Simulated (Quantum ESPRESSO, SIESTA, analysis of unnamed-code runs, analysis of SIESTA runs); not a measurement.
# ZrO2 (P2_1/c):N_O, a ladder of methods on one cell (SIESTA), part 3 of 3

Question: at which Fermi levels does N_O in ZrO2 (P2_1/c) change its charge, and how much of the answer depends on the k-points? The model is a cell of 96 host atoms with 1 O taken out and 1 N put in.

SIESTA 5.4.2; SIESTA numerical-orbital DFT, PBEsol, DZP basis, PseudoDojo 0.4.1 potentials converted to PSML; charged supercells in a uniform background, point-charge correction with alignment at far sites.

So far. Step 2 (Band edges): The gap at this level is 3.29 eV.

## (3) Relaxing each charge state (continued)

Level of this step: SIESTA numerical-orbital DFT, PBEsol, DZP basis, PseudoDojo 0.4.1 potentials converted to PSML; relaxation of all atoms of a defect supercell (SIESTA).

Spin density in the ab plane at fractional z = 0.583, through the centre, with atoms of Zr and N and O within 0.45 Å of it.

Ten even steps from '_' (-0.07 × 1e-1 e/Å³) to '@' (7.27 × 1e-1 e/Å³), each cell a mean:
```
__________________________________________________________
__________________________________________________________
__________________________________________________________
__________________________________________________________
__________________________________________________________
__________________________________________________________
__________________________________________________________
__________________________________________________________
__________________________________________________________
__________________________________________________________
__________________________________________________________
________________________....______________________________
______________________..++##..____________________________
______________________..++**++::__________________________
__________________________**@@--..________________________
__________________________..::..__________________________
__________________________________________________________
__________________________________________________________
__________________________________________________________
__________________________________________________________
__________________________________________________________
__________________________________________________________
__________________________________________________________
__________________________________________________________
```
Columns run along a (10.3 Å), rows up along b (10.5 Å). Atoms in or near the plane, at fractional coordinates: Zr at (0.14, 0.02), N at (0.46, 0.42), Zr at (0.14, 0.52), O at (0.46, 0.92), Zr at (0.64, 0.02), O at (0.96, 0.42), Zr at (0.64, 0.52), O at (0.96, 0.92).

Valence density in the ab plane at fractional z = 0.583, through the centre, with atoms of Zr and N and O within 0.45 Å of it. It is the smooth field of the valence electrons, not physical close to the nuclei.

Ten even steps from '_' (0.0 e/Å³) to '@' (5.5 e/Å³), each cell a mean:
```
::..::==++--..__________--++==....--++==..__________..==++
++..____..____________..**@@@@::____________________--@@@@
--____________________..==##++..____________________::**##
____________________..__......____________________........
________________..::--::______________________..----..____
________________..--==--..____________________::====::____
__________________..::..______________________..::..______
__________________________________________________________
________________....________________________....__________
____..::::..____..________________..::::..________________
____--****++..__________________..++****==..______________
__..==**==**::__________________..++++++==..______________
::..::==++--..__________..----....--====::__________..==++
++..____..____________..====++::____________________--@@@@
--____________________..--==--..____________________::**##
________________________....______________________..__....
________________..::--::______________________..----..____
________________..--==::______________________::====..____
__________________..::..______________________..::..______
__________________________________________________________
______________......________________________....__________
____..::::..____..________________..::::..________________
____--****++..__________________..++****--________________
__..==**==**::__________________::**==**==________________
```
Columns run along a (10.3 Å), rows up along b (10.5 Å). Atoms in or near the plane, at fractional coordinates: Zr at (0.14, 0.02), N at (0.46, 0.42), Zr at (0.14, 0.52), O at (0.46, 0.92), Zr at (0.64, 0.02), O at (0.96, 0.42), Zr at (0.64, 0.52), O at (0.96, 0.92).

The states that were run, at one point at (¼, ¼, ¼), on 1 MPI rank of Arm Neoverse V2, shared host:

| charge | moment (μB) | outcome | structures computed | largest displacement of a host atom from its site (Å) | lowest empty less highest filled level (eV) |
| --- | --- | --- | --- | --- | --- |
| −1 | 0 | converged | 11 | 0.08 | 2.86 |
| +1 | 0 | converged | 11 | 0.11 | 0.11 |
| 0 | 1 | converged | 11 | 0.07 | 0.72 |
| +1 | 2 | converged | 10 | 0.15 | 0.91 |

Against the host's sites the lattice moves most at charge +1 (0.15 Å); the smallest move among the states is 0.07 Å.

## (4) Corrections and levels

A charged cell interacts with its images and the background. The point-charge term, screened by the static dielectric constant, takes that out, and the potential far from the defect is aligned with the host's. Chemical potentials: N (N2 molecule), O (O2 molecule) and Zr (hcp), run alike.

By state, in eV; the first energy still holds the atoms taken out or put in:

```
charge  moment (μB)  energy over the host, electrons at the valence top  point-charge term  potential shift at far sites  its spread  correction
    −1            0                                             171.156              0.096                         0.011       0.023       0.086
     0            1                                             170.388              0.000                             -           -       0.000
    +1            0                                             170.427              0.096                        -0.043       0.037       0.054
    +1            2                                             169.893              0.096                        -0.035       0.048       0.061
```

Potentials at atomic sites for charge −1, some of the atoms; distances and the model charge refer to the site on which the defect was built:

```
atom  distance from that site (Å)  potential less the host's (eV)  point-charge model (eV)
Zr88                        2.019                           0.369                    0.187
 O43                        2.948                          -0.043                    0.070
Zr51                        3.842                          -0.037                    0.004
 O21                        4.321                           0.097                   -0.006
  O9                        4.836                          -0.029                   -0.026
Zr25                        5.100                          -0.034                   -0.016
 O34                        5.339                          -0.011                   -0.016
 O31                        5.618                           0.001                   -0.037
 O55                        5.958                          -0.011                   -0.043
Zr73                        6.729                          -0.044                   -0.037
 O46                        7.107                          -0.015                   -0.050
```

Over the charge states the far sites scatter by a standard deviation of up to 0.05 eV about the model once its mean shift is taken off, which is the uncertainty of the alignment.

Limit set by the element alone; other compounds of these elements are not counted. Chemical potentials from the elements' reference states: O 0.00 eV, Zr -10.75 eV, N 0.00 eV. Formation energies (O-rich), with the Fermi level at the valence top and at the conduction bottom (gap 3.29 eV):

| charge | at valence top (eV) | at conduction bottom (eV) | correction included (eV) |
| --- | --- | --- | --- |
| +1 | 4.67 | 7.96 | 0.06 |
| 0 | 5.10 | 5.10 | 0.00 |
| −1 | 5.96 | 2.67 | 0.09 |

| Fermi level (eV) | lowest formation energy (eV) |
| --- | --- |
| 0.00 | 4.67 |
| 0.30 | 4.97 |
| 0.60 | 5.10 |
| 0.90 | 5.06 |
| 1.19 | 4.76 |
| 1.49 | 4.47 |
| 1.79 | 4.16 |
| 2.09 | 3.87 |
| 2.39 | 3.57 |
| 2.69 | 3.27 |
| 2.99 | 2.97 |
| 3.29 | 2.67 |

Limit set by the element alone; other compounds of these elements are not counted. Chemical potentials from the elements' reference states: Zr 0.00 eV, O -5.38 eV, N 0.00 eV. Formation energies (Zr-rich), with the Fermi level at the valence top and at the conduction bottom (gap 3.29 eV):

| charge | at valence top (eV) | at conduction bottom (eV) | correction included (eV) |
| --- | --- | --- | --- |
| +1 | -0.71 | 2.58 | 0.06 |
| 0 | -0.27 | -0.27 | 0.00 |
| −1 | 0.58 | -2.70 | 0.09 |

(Fermi level (eV), lowest formation energy (eV)): (0.00, -0.71), (0.30, -0.41), (0.60, -0.27), (0.90, -0.31), (1.19, -0.61), (1.49, -0.91), (1.79, -1.21), (2.09, -1.51), (2.39, -1.81), (2.69, -2.11), (2.99, -2.40), (3.29, -2.70)

So at this level: (+1/0) at 0.43 eV (0.49 without the correction) and (0/−1) at 0.85 eV (0.77 without the correction), in a gap of 3.29 eV.

## (5) SIESTA, PBEsol, DZP, 2×2×2

The k-points change from one point at (¼, ¼, ¼) to 2×2×2 shifted by half a step on the same structures. A defect state disperses through its periodic images, and a carrier in a host band fills it differently at other k-points; both move the energies of the states that hold these electrons.

Contents of defect.fdf:

```
SystemName                      Zr32NO63
SystemLabel                     defect
NumberOfSpecies                 3
NumberOfAtoms                   96
%block ChemicalSpeciesLabel
  1   40 Zr
  2    8 O
  3    7 N
%endblock ChemicalSpeciesLabel
LatticeConstant                 1.0 Ang
%block LatticeVectors
    10.318322000    -0.000002000     0.001048000
    -0.000002000    10.502016000     0.000004000
    -1.748416000     0.000004000    10.455782000
%endblock LatticeVectors
AtomicCoordinatesFormat         Fractional
%block AtomicCoordinatesAndAtomicSpecies
     0.364476543     0.477011188     0.399670548  1
     0.361471559     0.272059588     0.144561362  1
[... 7 atom lines left out ...]
     0.216022635     0.370658974     0.489486690  2
[... 3 atom lines left out ...]
     0.362384887     0.275755926     0.643407745  1
[... 9 atom lines left out ...]
     0.459910854     0.425564347     0.585419848  3
[... 52 atom lines left out ...]
     0.539223721     0.577716833     0.413388935  2
[... 10 atom lines left out ...]
     0.634032839     0.519147643     0.603884287  1
[... 7 atom lines left out ...]
     0.962904234     0.922561877     0.583175910  2
%endblock AtomicCoordinatesAndAtomicSpecies
%block kgrid.MonkhorstPack
    2   0   0  0.50
    0   2   0  0.50
    0   0   2  0.50
%endblock kgrid.MonkhorstPack
XC.Functional                   GGA
XC.Authors                      PBEsol
PAO.BasisSize                   DZP
PAO.EnergyShift                 0.005 Ry
Mesh.Cutoff                     300 Ry
NetCharge                       -1.0
OccupationFunction              FD
ElectronicTemperature           0.01 eV
MaxSCFIterations                150
SCF.MustConverge                true
SCF.Mixer.Method                Pulay
SCF.Mixer.Weight                0.2
SCF.Mixer.History               10
SCF.DM.Tolerance                1.0e-4
SCF.H.Tolerance                 1.0e-3 eV
WriteForces                     true
Charge.Mulliken                 end
SaveRho                         true
SaveElectrostaticPotential      true
Charge.Hirshfeld                end
Charge.Voronoi                  end
```

Started as:

```bash
> OMP_NUM_THREADS=1 siesta defect.fdf > defect.out
```

The log of the run:

```text
Version         : 5.4.2

                           ***********************
                           *  WELCOME TO SIESTA  *
                           ***********************

[...]
reinit: Reading from file defect.fdf

reinit: -----------------------------------------------------------------------
reinit: System Name: Zr32NO63
reinit: -----------------------------------------------------------------------
reinit: System Label: defect
reinit: -----------------------------------------------------------------------

initatom: Reading input for the pseudopotentials and atomic orbitals ----------
Species number:   1 Atomic number:   40 Label: Zr
Species number:   2 Atomic number:    8 Label: O
Species number:   3 Atomic number:    7 Label: N

[... pseudopotential checks and orbital generation ...]

prinput: Basis input

PAO.BasisType split

%block ChemicalSpeciesLabel
    1   40 Zr                      # Species index, atomic number, species label
    2    8 O                       # Species index, atomic number, species label
    3    7 N                       # Species index, atomic number, species label
%endblock ChemicalSpeciesLabel

%block PAO.Basis                 # Define Basis set
# WARNING: This information might be incomplete!
Zr                    5                    # Species label, number of l-shells
 n=4   0   1                         # n, l, Nzeta
   3.360
   1.000
 n=5   0   2                         # n, l, Nzeta
   8.496      6.198
   1.000      1.000
 n=4   1   1                         # n, l, Nzeta
   3.882
   1.000
 n=5   1   1                         # n, l, Nzeta
   8.496
   1.000
 n=4   2   2                         # n, l, Nzeta
   6.844      4.603
[...]
3   -0.000377    0.000140   -0.006212
[...]
95   -0.007691   -0.004872    0.000070
    96    0.000007   -0.005698   -0.004868
   Tot    0.002834   -0.013268   -0.005607
   Max    0.035240
   Res    0.007878    sqrt( Sum f_i^2 / 3N )
   Max    0.035240    constrained
[...]
Stress tensor Voigt[x,y,z,yz,xz,xy] (kbar):        2.53       -1.07        2.94        0.45       -0.52       -0.22
(Free)E + p*V (eV/cell)   -72762.4278
Target enthalpy (eV/cell)   -72761.3922
[...]
siesta: Final energy (eV):
siesta:  Band Struct. =  -17058.221036
siesta:       Kinetic =   31719.499838
siesta:       Hartree =   13078.340867
siesta:         Exch. =  -14660.221136
siesta:         Corr. =   -1207.822699
siesta:   Exch.-corr. =  -15868.043835
siesta:  Ion-electron =  -59603.427202
siesta:       Ion-ion =  -42087.761844
siesta:         Total =  -72761.392176
siesta:         Fermi =      -5.896301
[...]
siesta: Stress tensor (static) (eV/Ang**3):
siesta:     0.001579   -0.000139   -0.000327
siesta:    -0.000139   -0.000670    0.000280
siesta:    -0.000326    0.000280    0.001833
[...]
siesta: Cell volume =       1133.041059 Ang**3
[...]
siesta: Pressure (static):
siesta:                Solid            Molecule  Units
siesta:          -0.00000996         -0.00000784  Ry/Bohr**3
siesta:          -0.00091404         -0.00071974  eV/Ang**3
siesta:          -1.46445858         -1.15314843  kBar
[...]
mulliken: Qtot =      768.000

Mulliken Atomic Populations:
Atom #   charge [q] valence [e]  Species
     1     1.448064   10.551936  Zr
     2     1.505348   10.494652  Zr
     3     1.499849   10.500151  Zr
[...]
5    -0.712037    6.712037  O
     6    -0.711337    6.711337  O
     7    -0.819890    6.819890  O
[...]
24    -0.693378    5.693378  N
[...]
87     1.499665   10.500335  Zr
    88     1.413853   10.586147  Zr
[...]
95    -0.711054    6.711054  O
    96    -0.712438    6.712438  O
 Total    -1.000000

[...]
Job completed
```

Hardware: 1 MPI rank of Arm Neoverse V2, shared host.

On the kept structures the largest force at this level is 0.07 eV/Å, so they are close to rest here too.

By state, in eV; the first energy still holds the atoms taken out or put in:

```
charge  moment (μB)  energy over the host, electrons at the valence top  point-charge term  potential shift at far sites  its spread  correction
    −1            0                                             171.159              0.096                         0.011       0.023       0.086
     0            1                                             170.389              0.000                             -           -       0.000
    +1            0                                             170.434              0.096                        -0.043       0.038       0.054
    +1            2                                             169.893              0.096                        -0.035       0.048       0.061
```

Against the first level the gap goes from 3.29 to 3.29 eV, and the level that moves most, (0/−1), from 0.85 to 0.86 eV. Both gaps come from the dense mesh of the unit cell, so this step does not test the gap.

## (6) Side by side

Gap and levels in eV, each above its own valence top:

| level of method | gap | (+1/0) | (0/−1) | runs |
| --- | --- | --- | --- | --- |
| SIESTA, PBEsol, DZP, k = ¼ | 3.29 | 0.43 | 0.85 | relaxations |
| SIESTA, PBEsol, DZP, 2×2×2 | 3.29 | 0.43 | 0.86 | single points |

Formation energies in eV with the Fermi level at the valence top and the elements as references, each run at its own level:

```csv
level of method,+1,0,−1
"SIESTA, PBEsol, DZP, k = ¼",4.67,5.10,5.96
"SIESTA, PBEsol, DZP, 2×2×2",4.67,5.10,5.96
```

## (7) Results

- gap of the host (SIESTA, PBEsol): 3.29 eV
- largest shift of a level that keeps clear of the band edges, SIESTA, PBEsol, DZP, 2×2×2: 0.00 eV
- level (plus 1/0), SIESTA, PBEsol, DZP, k = ¼: 0.43 eV above the valence top
- level (0/minus 1), SIESTA, PBEsol, DZP, k = ¼: 0.85 eV above the valence top
- level (plus 1/0), SIESTA, PBEsol, DZP, 2×2×2: 0.43 eV above the valence top
- level (0/minus 1), SIESTA, PBEsol, DZP, 2×2×2: 0.86 eV above the valence top

At the level trusted most (SIESTA, PBEsol, DZP, 2×2×2) the charge changes at 0.43 eV (+1/0) and 0.86 eV (0/−1) above the valence top, in a gap of 3.29 eV. Going to PBEsol, DZP, 2×2×2 moves the levels that keep clear of the band edges by at most 0.00 eV. Only the charges −1, 0 and +1 were placed; others may be stable too. Compounds of N with the host's elements are not counted; they lower the chemical potential of the dopant and raise these formation energies. Limits: PBEsol makes the gap too small and tends to spread out bound carriers; where a gas molecule sets a chemical potential or the host's formation energy, its binding is uncorrected.

[Logs are printed without paths, hosts, clocks, repeated set-up lines and the standing remarks that a program may print on its own settings, such as how far it seeks lower states.]

[Hosts, paths, dates, database ids (printed as entryN), source tags and the programs' standing remarks are cut or masked in the printed files.]

[For some hosts the program warned that the k-mesh of the response run may be too coarse for force constants and the static dielectric constant; such warnings are not shown here.]

[Charge tables in the logs are Mulliken or Hirshfeld populations, whose sizes and signs can differ; where basis functions stand at a vacancy, SIESTA counts their charge against the missing atom's valence.]

[In relaxation paths of CP2K, step 0 can be the structure after the first move, since the trajectory file begins there, and the last row can be the final structure solved once more.]

[This study's Quantum ESPRESSO runs used version 7.5.]
